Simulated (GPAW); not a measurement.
## How the form of the self-energy moves the gap of WSe2 (P6_3/mmc)

How much does the gap of WSe2 (P6_3/mmc) depend on the approximation to the self-energy?

Program: GPAW 26.7.0. Level of theory: PBE and many-body steps on it, plane waves. Results are calculated unless marked as measured.

The database entry behind the starting cell differs from later determinations by our own check (a about 0.2 % long), so it need not match the best structure at ambient conditions.

## (1) Starting point

The structure is hexagonal, space group P6_3/mmc (No. 194). The conventional cell has a = 3.290 Å, b = 3.290 Å, c = 12.970 Å, α = 90.00°, β = 90.00°, γ = 120.00°. Nearest to W lie 6 Se at 2.53 Å. Nearest to Se lie 3 W at 2.53 Å. Farther neighbours and most contacts between anions are not listed.

Structure file:

```
W Se
1.0
     3.29000    0.00000    0.00000
    -1.64500    2.84922    0.00000
     0.00000    0.00000   12.97000
W Se
2 4
Direct
  0.33333 0.66667 0.25000
  0.66667 0.33333 0.75000
  0.33333 0.66667 0.62100
  0.66667 0.33333 0.12100
  0.33333 0.66667 0.87900
  0.66667 0.33333 0.37900
```

The cell and positions come from the Crystallography Open Database and are kept as given unless a step says otherwise. Spin-orbit coupling is left out unless a step names it.

## (2) Empty states on the mesh, 6×6×1 mesh, 286 bands

This step: GPAW 26.7.0; DFT, PBE, plane waves, PAW.

The sums over transitions need many empty states on a uniform mesh; this step solves for them.

run.py

```python
import json
import numpy as np
from gpaw.mpi import world
from gpaw import GPAW

calc = GPAW('gs.gpw').fixed_density(kpts={'size': (6, 6, 1), 'gamma': True},
    parallel={'domain': 1, 'band': 1},
    txt='nscf.txt')
calc.diagonalize_full_hamiltonian(nbands=286)
calc.write('full.gpw', mode='all')
res = {}
kpts = calc.get_ibz_k_points()
res['kpts'] = kpts
res['eigenvalues'] = [calc.get_eigenvalues(kpt=k) for k in range(len(kpts))]
res['n_electrons'] = calc.get_number_of_electrons()

if world.rank == 0:
    with open('result.json', 'w') as f:
        json.dump(res, f, default=lambda x: x.tolist())
```

On the command line:

```
$ mpirun -n 4 gpaw python run.py
```

Numbers of over 12 decimals in the logs are rounded to 6 here.

Log:

```text
Diagonalizing LCAO Hamiltonian
Converting LCAO to pw mode
convergence criteria:
- Maximum integral of absolute [eigenst]ate change: 4e-08 eV^2 / valence electron
maximum number of iterations: 100

SCF iterations
|iter     |     time |      energy | eigst |  dens |
|iter:   1|  |             | +0.14 |       |
|iter:   2|  |             | -1.47 |       |
|iter:   3|  |             | -2.53 |       |
[...]
|iter:   8|  |             | -6.65 |       |
|iter:   9|  |             | -7.05 |       |
|iter:  10|  |             | -7.87c|       |
SCF steps: 10
  __  _  _
 | _ |_)|_||  |
 |__||  | ||/\| - 26.7.0

Input parameters:
  mode=PW(ecut=450.000000),
  convergence={'density': 1e-06, 'bands': -3},
  gpts=array([18, 18, 64]),
  kpts=MonkhorstPack(size=(6, 6, 1), gamma=True),
  maxiter=100,
  nbands=35,
  occupations=Occupations(name='fermi-dirac', width=0.001, fixmagmom=False),
  parallel={'domain': 1, 'band': 1},
  xc=XC(name='PBE')
Matrix size: 2637x2637
# Writing to full.gpw (mode='all')
  [... matrices ...]

timing:  # [seconds]
  Total: 34.718  # ━━━━━━━━━━━━━━━━━━━━━━━━━━━━━━━━━━━━━━━━━━━━━━━━━━━━━━━━━━
```

Wall time 41 s (4 MPI ranks of Arm Neoverse V1, shared host); peak memory 2.7 GiB.

This step gave:

| Property | Result |
| --- | --- |
| gap | 0.9662 eV |
| k of the valence top | 0, 0, 0 |
| k of the conduction bottom | 0.3333, -0.1667, 0 |
| least direct gap | 1.524 eV |
| k points computed | 7 |
| lowest point of the top converged band, above the valence top | 83.3490 eV |

On this mesh the gap is 0.966 eV.

## (3) G0W0, Godby-Needs plasmon pole

Now the one-shot GW correction: screening in the RPA, then the self-energy of the levels asked for.

This step: G0W0 with a vertex from the rALDA kernel on PBE, plane waves, PAW.

run.py

```python
import json
import numpy as np
from gpaw.mpi import world
from gpaw.response.g0w0 import G0W0

gw = G0W0('full.gpw',
    filename='gw',
    kpts=[0, 2, 4],
    bands=(24, 28),
    ecut=100,
    nbands=276,
    integrate_gamma='WS',
    ppa=True,
    xc='rALDA',
    fxc_mode=None,
    fxc_modes=['GWP', 'GWS', 'GWG'],
    do_GW_too=True)
gw.calculate()
res = {mode: {k: v for k, v in r.items() if k != 'sigma_eskwn'}
       for mode, r in gw.all_results.items()}

if world.rank == 0:
    with open('result.json', 'w') as f:
        json.dump(res, f, default=lambda x: x.tolist())
```

On the command line:

```
$ mpirun -n 4 gpaw python run.py
```

Log:

```text
Using integrator: PointIntegrator
FrequencyGridDescriptor(from 0.000+0.000j to 0.000+27.211j eV, 2 points)
Nonperiodic BCs:  [False False False]
Using integrator: PointIntegrator
FrequencyGridDescriptor(from 0.000+0.000j to 0.000+27.211j eV, 2 points)
Nonperiodic BCs:  [False False False]
  ___  _ _ _
 |   || | | |
 | | || | | |
 |__ ||_____|
 |___|

BZ k-points: Symmetries present (total): 12

  [... matrices ...]
36 k-points: 6 x 6 x 1 Monkhorst-Pack grid + [1/12,1/12,0.000000]
7 k-points in the irreducible part of the Brillouin zone
       k-points in crystal coordinates                weights
   0:     0.00000000    0.00000000    0.00000000          1/36
   1:     0.16666667    0.00000000    0.00000000          6/36
   2:     0.33333333   -0.16666667    0.00000000          6/36
   3:     0.33333333    0.00000000    0.00000000          6/36
   4:     0.33333333    0.33333333    0.00000000          2/36
   5:     0.50000000    0.33333333    0.00000000         12/36
   6:     0.50000000    0.50000000    0.00000000          3/36

Distributing spins, k-points and bands (1 x 3 x 4) over 4 processes
Number of blocks: 1

Quasi particle states:
k-points (IBZ indices): [0, 2, 4]
Band range: (24, 28)
  [... matrices ...]
Computational parameters:
Plane wave cut-off: 100 eV
Number of bands: 276
Coulomb cutoff: None
Broadening: 0.1 eV

fxc modes: GW, GWG, GWP, GWS
Kernel: rALDA
Using Godby-Needs plasmon-pole approximation:
  Fitting energy: i*E0, E0 = 1.000 Hartree
Summing all q:

Calculating screened Coulomb potential
No Coulomb truncation
FrequencyGridDescriptor(from 0.000+0.000j to 0.000+27.211j eV, 2 points)
Removing empty qpoint cache files...

Calculating chi0 body with:
    Ground state adapter containing:
    Number of spins: 1
    Number of kpoints: 36
    Number of irreducible kpoints: 7
    Number of completely occupied states: 26
    Number of partially occupied states: 26
    Occupied states memory: 8.2265625 M / cpu

    Linear response parametrization:
    q_c: [1.3877787807814457e-17, 1.3877787807814457e-17, 0.0]
    Number of frequency points: 2
    Planewave cutoff: 100.0
    Number of bands: 276
    Number of planewaves: 291
    Broadening (eta): 1e-06
    comm.size: 4
    kncomm.size: 4
    blockcomm.size: 1

    Memory estimate of potentially large arrays:
        chi0_wGG: 2.584259 M / cpu
Integrating chi0 body.

Symmetries of q_c:
    Direct symmetries (Uq -> q): 12
    Indirect symmetries (TUq -> q): 0
In total 12 allowed symmetries.

  [... matrices ...]
7 groups of equivalent kpoints. 80.555556% reduction.

Integral kind: response function
Integrating chi0 head and wings.

Symmetries of q_c:
    Direct symmetries (Uq -> q): 12
    Indirect symmetries (TUq -> q): 0
In total 12 allowed symmetries.

  [... matrices ...]
7 groups of equivalent kpoints. 80.555556% reduction.

Integral kind: response function wings
Calculating rALDA kernel at 100.0 eV cutoff
q point 0 complete
q point 1 complete
q point 2 complete
q point 3 complete
q point 4 complete
q point 5 complete
q point 6 complete

Calculating chi0 body with:
    Ground state adapter containing:
    Number of spins: 1
[... the further q-points ...]

Results:
f:      Occupation numbers
eps:     KS-eigenvalues [eV]
vxc:     KS vxc [eV]
exx:     Exact exchange [eV]
sigma:   Self-energies [eV]
dsigma:  Self-energy derivatives
Z:       Renormalization factors
qp:      QP-energies [eV]

k-point 0 (0): (0.000, 0.000, 0.000)                GWP
band       f     eps     vxc     exx   sigma  dsigma       Z      qp
                                                                  GWP
  24   1.000   7.640 -15.898 -18.139   1.782  -0.264   0.791   7.277
  25   1.000   8.714 -18.769 -19.320   0.586  -0.281   0.781   8.740
  26   0.000  11.344 -18.203 -13.909  -3.710  -0.273   0.786  11.803
  27   0.000  11.344 -18.203 -13.909  -3.710  -0.273   0.786  11.803
                                                                  GWS
  24   1.000   7.640 -15.898 -18.139   2.132  -0.235   0.810   7.551
  25   1.000   8.714 -18.769 -19.320   0.918  -0.250   0.800   9.007
[...]
GWG
[...]
GW
[...]
k-point 1 (2): (0.333, -0.167, 0.000)                GWP
band       f     eps     vxc     exx   sigma  dsigma       Z      qp
                                                                  GWP
[...]
GWS
[...]
GWG
[...]
GW
[...]
k-point 2 (4): (0.333, 0.333, 0.000)                GWP
band       f     eps     vxc     exx   sigma  dsigma       Z      qp
                                                                  GWP
[...]
GWS
[...]
GWG
[...]
GW
[...]
25   1.000   8.504 -18.205 -18.716   0.569  -0.269   0.788   8.550
  26   0.000  10.028 -19.690 -15.623  -3.351  -0.273   0.786  10.591
  27   0.000  10.028 -19.690 -15.623  -3.351  -0.273   0.786  10.591
```

The job ended after 14 min (4 MPI ranks; peak memory 9.4 GiB).

This step gave:

| Item | Value |
| --- | --- |
| gap with the vertex in the polarisability | 1.221 eV |
| gap with the vertex in the self-energy | 1.302 eV |
| gap with the vertex in both | 1.277 eV |
| G0W0 gap on the points computed | 1.252 eV |
| least direct G0W0 gap on the computed points | 2.041 eV |
| Z at the valence top | 0.7890 |
| Z at the conduction bottom | 0.7964 |
| starting gap on the mesh | 0.9662 eV |
| k of the valence top | 0, 0, 0 |
| k of the conduction bottom | 0.3333, -0.1667, 0 |

The gap on the mesh goes from 0.97 eV to 1.25 eV, a correction of +0.29 eV.

## (4) G0W0 with rALDA vertex

run.py: that of step 3 with these lines changed.

```diff
@@ -9,4 +9,4 @@
     bands=(24, 28),
-    ecut=100,
-    nbands=276,
+    ecut=60,
+    nbands=128,
     integrate_gamma='WS',
@@ -14,5 +14,3 @@
     xc='rALDA',
-    fxc_mode=None,
-    fxc_modes=['GWP', 'GWS', 'GWG'],
-    do_GW_too=True)
+    fxc_mode='GWG')
 gw.calculate()
```

On the command line:

```
$ mpirun -n 4 gpaw python run.py
```

Log:

```text
Using integrator: PointIntegrator
FrequencyGridDescriptor(from 0.000+0.000j to 0.000+27.211j eV, 2 points)
Nonperiodic BCs:  [False False False]
Using integrator: PointIntegrator
FrequencyGridDescriptor(from 0.000+0.000j to 0.000+27.211j eV, 2 points)
Nonperiodic BCs:  [False False False]
  ___  _ _ _
 |   || | | |
 | | || | | |
 |__ ||_____|
 |___|

BZ k-points: Symmetries present (total): 12

  [... matrices ...]
36 k-points: 6 x 6 x 1 Monkhorst-Pack grid + [1/12,1/12,0.000000]
7 k-points in the irreducible part of the Brillouin zone
       k-points in crystal coordinates                weights
   0:     0.00000000    0.00000000    0.00000000          1/36
   1:     0.16666667    0.00000000    0.00000000          6/36
   2:     0.33333333   -0.16666667    0.00000000          6/36
   3:     0.33333333    0.00000000    0.00000000          6/36
   4:     0.33333333    0.33333333    0.00000000          2/36
   5:     0.50000000    0.33333333    0.00000000         12/36
   6:     0.50000000    0.50000000    0.00000000          3/36

Distributing spins, k-points and bands (1 x 3 x 4) over 4 processes
Number of blocks: 1

Quasi particle states:
k-points (IBZ indices): [0, 2, 4]
Band range: (24, 28)
  [... matrices ...]
Computational parameters:
Plane wave cut-off: 60 eV
Number of bands: 128
Coulomb cutoff: None
Broadening: 0.1 eV

fxc modes: GWG
Kernel: rALDA
Using Godby-Needs plasmon-pole approximation:
  Fitting energy: i*E0, E0 = 1.000 Hartree
Summing all q:

Calculating screened Coulomb potential
No Coulomb truncation
FrequencyGridDescriptor(from 0.000+0.000j to 0.000+27.211j eV, 2 points)
Removing empty qpoint cache files...

Calculating chi0 body with:
    Ground state adapter containing:
    Number of spins: 1
    Number of kpoints: 36
[...]
blockcomm.size: 1

    Memory estimate of potentially large arrays:
        chi0_wGG: 0.476837 M / cpu
Integrating chi0 body.

Symmetries of q_c:
    Direct symmetries (Uq -> q): 12
    Indirect symmetries (TUq -> q): 0
In total 12 allowed symmetries.

  [... matrices ...]
7 groups of equivalent kpoints. 80.555556% reduction.

Integral kind: response function
Integrating chi0 head and wings.

Symmetries of q_c:
    Direct symmetries (Uq -> q): 12
    Indirect symmetries (TUq -> q): 0
In total 12 allowed symmetries.

  [... matrices ...]
7 groups of equivalent kpoints. 80.555556% reduction.

Integral kind: response function wings
Calculating rALDA kernel at 60.0 eV cutoff
q point 0 complete
q point 1 complete
q point 2 complete
q point 3 complete
q point 4 complete
q point 5 complete
q point 6 complete

Calculating chi0 body with:
    Ground state adapter containing:
    Number of spins: 1
[... the further q-points ...]

Results:
f:      Occupation numbers
eps:     KS-eigenvalues [eV]
vxc:     KS vxc [eV]
exx:     Exact exchange [eV]
sigma:   Self-energies [eV]
dsigma:  Self-energy derivatives
Z:       Renormalization factors
qp:      QP-energies [eV]

k-point 0 (0): (0.000, 0.000, 0.000)                GWG
band       f     eps     vxc     exx   sigma  dsigma       Z      qp
                                                                  GWG
  24   1.000   7.640 -15.898 -18.139   2.358  -0.238   0.808   7.734
  25   1.000   8.714 -18.769 -19.320   1.130  -0.255   0.797   9.175
  26   0.000  11.344 -18.203 -13.909  -3.139  -0.240   0.806  12.275
[...]
k-point 1 (2): (0.333, -0.167, 0.000)                GWG
band       f     eps     vxc     exx   sigma  dsigma       Z      qp
                                                                  GWG
[...]
k-point 2 (4): (0.333, 0.333, 0.000)                GWG
band       f     eps     vxc     exx   sigma  dsigma       Z      qp
                                                                  GWG
[...]
26   0.000  10.028 -19.690 -15.623  -2.920  -0.261   0.793  10.938
  27   0.000  10.028 -19.690 -15.623  -2.920  -0.261   0.793  10.938
```

Run time: 2.8 min. Hardware: 4 MPI ranks; peak memory 4.1 GiB.

This step gave:

- quasiparticle gap on the points computed: 1.234 eV
- least direct quasiparticle gap on the computed points: 2.015 eV
- Z at the valence top: 0.7969
- Z at the conduction bottom: 0.8057
- starting gap on the mesh: 0.9662 eV
- k of the valence top: 0, 0, 0
- k of the conduction bottom: 0.3333, -0.1667, 0

Against G0W0 in GPAW (6×6×1 mesh, 276 bands, screening to 100 eV, Godby-Needs plasmon pole), the gap moves by −0.018 eV.

## (5) The runs together

Times are wall times on 4 MPI ranks of Arm Neoverse V1, shared host, good to a factor of about two.

```tsv
run	mesh	bands	screening cutoff (eV)	DFT gap (eV)	gap on the mesh (eV)	direct (eV)	time
G0W0, Godby-Needs plasmon pole	6×6×1	276	100	0.966	1.252	2.041	14 min
G0W0 with rALDA vertex	6×6×1	128	60	0.966	1.234	2.015	2.8 min
```

## (6) Outcome

| Item | Value |
| --- | --- |
| G0W0, Godby-Needs plasmon pole | 1.252 eV |
| G0W0 with rALDA vertex | 1.234 eV |
| known limits | not at the basis limit; no spin-orbit coupling; coarse k mesh |

**Reading.** G0W0 with rALDA vertex: −0.018 eV against G0W0, Godby-Needs plasmon pole, at other bands or cutoff, so not like for like. With the rALDA kernel as a vertex the gap is 1.22 eV (in the polarisability), 1.30 eV (in the self-energy) and 1.28 eV (in both), against 1.25 eV without. Bands and cutoff are finite, so the gap is not at the basis limit. The miss can reach some tenths of an eV and take either sign; the mesh is an error of its own. These stock PAW sets were not made for GW; the filled d or f shell of Se and W lies in the frozen core, which bears on start and correction. In the G0W0 runs levels were corrected at 3 k points alone, so a gap called «on the mesh» is the least over those, and an edge elsewhere would be missed. The 6×6×1 mesh is coarse for this cell, which bears on the long-range parts of exchange and screening. The many-body steps are scalar-relativistic: spin-orbit coupling is not in them.

[Paths, hosts, dates, memory and timing lines, banners, echoed tables and standing remarks are left out of the program output.]

[Logs are printed without paths, hosts, clocks, repeated set-up lines and the standing remarks that a program may print on its own settings, such as how far it seeks lower states.]

[Runs of the session that timed out or met a known fault of the program may be left out.]

[Hosts, paths, dates, database ids (printed as entryN), source tags and the programs' standing remarks are cut or masked in the printed files.]
